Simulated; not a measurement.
# Magnetic state of AlFe3 from several starts, part 2 of 2

A self-consistent run ends on one state, which hangs on the start. Several orders of AlFe3 are therefore started and their energies compared.

Plane-wave spin-polarised DFT; first run at PBEsol; each input names its own settings.

So far, largest site moment (μB): step 2 (start 1: ferro +++) 2.31; step 3 (run 2 (ferri ++−)) 1.85; step 4 (run 3 (antiferro q=(0,0,1/2) +−−++−)) 1.93.

## (5) Run 4 (antiferro q=(1/2,1/2,1/2) +−+−+−)

Level of this step: PBEsol; plane-wave spin-polarised DFT, collinear, PAW, self-consistent single point; PAW set soft_1.

A self-consistent run from these starting moments shows which magnetic state they lead to.

The cell is doubled to 8 atoms to hold this order.

This run holds the same structure in another cell (a 3.639 → 7.279 Å, b 3.639 → 5.147 Å, c 7.279 → 5.147 Å, α 90.0 → 60.0°, β 90.0 → 45.0°, γ 90.0 → 45.0°).

input.yaml reads:

```yaml
crystal:
  lattice:
    - [7.27858222, 0.0, 0.0]
    - [3.63929111, 3.63929111, 0.0]
    - [3.63929111, 0.0, 3.63929111]
  atoms:
    - { symbol: Al, position: [0.0, 0.0, 0.0] }
    - { symbol: Al, position: [0.5, 0.0, 0.0] }
    - { symbol: Fe, position: [0.5, 0.5, 0.5], spin: 2.8 }
    - { symbol: Fe, position: [0.0, 0.5, 0.5], spin: -2.8 }
    - { symbol: Fe, position: [0.0, 0.0, 0.5], spin: 2.8 }
    - { symbol: Fe, position: [0.5, 0.0, 0.5], spin: -2.8 }
    - { symbol: Fe, position: [0.0, 0.5, 0.0], spin: 2.8 }
    - { symbol: Fe, position: [0.5, 0.5, 0.0], spin: -2.8 }
magnetization:
  spin_polarized: true
kpoints:
  mp_grid: { grid: [6, 12, 12] }
hamiltonian:
  xc: pbesol
  pseudopotentials: { kind: paw, paw: { folder: soft_1 }, xc_functional: pbe }
scf:
  occupations: { method: fermi_dirac, width: 0.1 }
  lower_state_search: "off"
checkpoint:
  write: ground.run
  compress: false
  write_wavefunctions: false
  write_every: 100000
```

Run with:

```bash
dft run input.yaml --threads 4 --pin off --max-ram 8192MiB --backend cpu --events-out ev --progress --plain --runs-dir out
```

Numbers of over 12 decimals in the logs are rounded to 6 here.

Log:

```text
[...]
Crystal: 8 atoms, lattice volume = 96.401 Å³
Basis set: ecut = 420 eV, 1893 PW (Γ)
Bands: 72, of which v1, the nominal top of the filled ones, is band 51 counted from 1 (50 counted from 0)
Symmetry: 12 space group operations
[...]
k-points: 98 of 864
[...]
Starting moments: Σ|m| = 16.8 μB on 6 of 8 sites
[...]
Per-site moments (μB) at R_I (Å): [(0.00899737, 1.061514), (-0.00899737, 1.061514), (1.761133, 1.061514), (-1.761133, 1.061514), (1.761133, 1.061514), (-1.761133, 1.061514), (1.761133, 1.061514), (-1.761133, 1.061514)]
Free energy (F): -27742.502084 eV
[...]
Internal energy: -27742.129538 eV  (E = F + TS)
E sigma→0 (E₀):  -27742.315811 eV
Entropy (-TS):   -0.372546 eV (-46.568 meV/atom)
Fermi energy:    15.554778 eV
[...]
[key lines of the parts left out:]
SCF converged after 17 iterations
Magnetization: 0.0000 μB (51.0000 up, 51.0000 down)
```

Run time: 19 s. Hardware: 4 threads of Arm Neoverse V1, shared host; peak memory 1 GiB.

The run ends antiferromagnetic, with moments up to 1.76 μB, 142 meV an atom above the first run in free energy.

## (6) Start 5: antiferro q=(0,0,1/2) +−+−+−

This order needs a doubled cell of 8 atoms.

input.yaml, the sections that differ from step 5:

```yaml
crystal:
  lattice:
    - [3.63929111, 0.0, 0.0]
    - [0.0, 3.63929111, 0.0]
    - [0.0, 0.0, 7.27858222]
  atoms:
    - { symbol: Al, position: [0.0, 0.0, 0.0] }
    - { symbol: Al, position: [0.0, 0.0, 0.5] }
    - { symbol: Fe, position: [0.0, 0.5, 0.25], spin: 2.8 }
    - { symbol: Fe, position: [0.0, 0.5, 0.75], spin: -2.8 }
    - { symbol: Fe, position: [0.5, 0.0, 0.25], spin: 2.8 }
    - { symbol: Fe, position: [0.5, 0.0, 0.75], spin: -2.8 }
    - { symbol: Fe, position: [0.5, 0.5, 0.0], spin: 2.8 }
    - { symbol: Fe, position: [0.5, 0.5, 0.5], spin: -2.8 }
kpoints:
  mp_grid: { grid: [12, 12, 6] }
# magnetization, hamiltonian, scf, checkpoint: as in step 5
```

Log:

```text
[...]
Crystal: 8 atoms, lattice volume = 96.401 Å³
Basis set: ecut = 420 eV, 1841 PW (Γ)
Bands: 72, of which v1, the nominal top of the filled ones, is band 51 counted from 1 (50 counted from 0)
Symmetry: 8 space group operations
[...]
k-points: 112 of 864 (time reversal used)
[...]
Starting moments: Σ|m| = 16.8 μB on 6 of 8 sites
[...]
Per-site moments (μB) at R_I (Å): [(-0.022410, 1.061514), (0.022410, 1.061514), (2.108966, 1.061514), (-2.108966, 1.061514), (2.108966, 1.061514), (-2.108966, 1.061514), (2.027440, 1.061514), (-2.027440, 1.061514)]
Free energy (F): -27743.050593 eV
[...]
Internal energy: -27742.735957 eV  (E = F + TS)
E sigma→0 (E₀):  -27742.893275 eV
Entropy (-TS):   -0.314636 eV (-39.330 meV/atom)
Fermi energy:    15.696362 eV
[...]
[key lines of the parts left out:]
SCF converged after 20 iterations
Magnetization: 0.0000 μB (51.0000 up, 51.0000 down)
```

Elapsed: 40 s, on 4 threads; peak memory 1 GiB.

The run ends antiferromagnetic, with moments up to 2.11 μB, 73.6 meV an atom above the first run in free energy.

## (7) Ranking

Lowest of the starts tried; no proof of the ground state. Ranking, by row:

```
                     typed order        final state  order kept  energy over the lowest (meV an atom)  energy (meV a magnetic atom)  largest moment (μB)  net moment (μB a cell)  atoms
                       ferro +++      ferromagnetic         yes                                     0                             0                2.306                   6.777      4
    antiferro q=(0,0,1/2) +-+-+-  antiferromagnetic         yes                                 73.65                         98.19                2.109                       0      8
antiferro q=(1/2,1/2,1/2) +-+-+-  antiferromagnetic         yes                                 142.2                         189.6                1.761                       0      8
    antiferro q=(0,0,1/2) +--++-  antiferromagnetic         yes                                 152.6                         203.5                1.931                       0      8
                       ferri ++-      ferrimagnetic         yes                                 153.5                         204.7                1.848                   1.813      4
```

## (8) Check by the couplings

Couplings from a run on the lowest state (constrained moments), the nearest shells, then any above a tenth of the largest J:

```
 pair  distance (Å)  mean J (meV)  range within the shell (meV)
Fe–Fe          2.57          22.8                             0
Fe–Fe          3.64          7.50                           8.6
Fe–Fe          4.46         -2.25                             0
Fe–Fe          5.15        -0.303                           3.0
Fe–Fe          5.75        0.0679                             0
Fe–Fe          6.30         -1.35                             0
Fe–Fe          6.81        0.0859                             0
Fe–Fe          7.28        0.0634                          0.65
```

With E = −Σ J e·e over ordered pairs, summed pair by pair out to 7.72 Å, the orders cost (meV a magnetic atom):

```
                     typed order  self-consistent  from the couplings
                       ferro +++              0.0                 0.0
    antiferro q=(0,0,1/2) +-+-+-             98.2                82.4
antiferro q=(1/2,1/2,1/2) +-+-+-            189.6               219.9
    antiferro q=(0,0,1/2) +--++-            203.5               227.7
                       ferri ++-            204.7               202.0
```

## (9) Outcome

```
lowest state found                : ferromagnetic (typed ferro +++)
largest site moment in that state : 2.31 μB
net moment a cell in that state   : 6.78 μB
next state                        : antiferromagnetic, 98.2 meV a magnetic atom higher
```

In words: Of the runs that finished, the ferromagnetic state from the start «ferro +++» lies lowest, with moments up to 2.31 μB, 98 meV a magnetic atom below the next, an antiferromagnetic state. The couplings rank the orders otherwise than the self-consistent runs; why was not tested.

What this leaves open: Only free energies at a smearing of 0.1 eV are compared; with states at the Fermi level the differences shift at zero width. Only 5 distinct collinear end states were compared; further patterns, canted and longer-period orders are not in the ranking. The cell is a computed entry of a database, at its computed volume; whether it is the phase that this substance takes at low temperature was not checked, so the results belong to this structure alone. The program's own search for lower states was off in the run that this rests on.

[Logs and program files are shortened in this print: banners, set-up blocks, solver, clock and traceback lines can be left out without a mark of their own.]

[Logs are printed without paths, hosts, clocks, repeated set-up lines and the standing remarks that a program may print on its own settings, such as how far it seeks lower states.]

[Hosts, paths, dates, database ids (printed as entryN), source tags and the programs' standing remarks are cut or masked in the printed files.]

[Where a cell is said to come from a database of computed structures, the database is the Materials Project.]
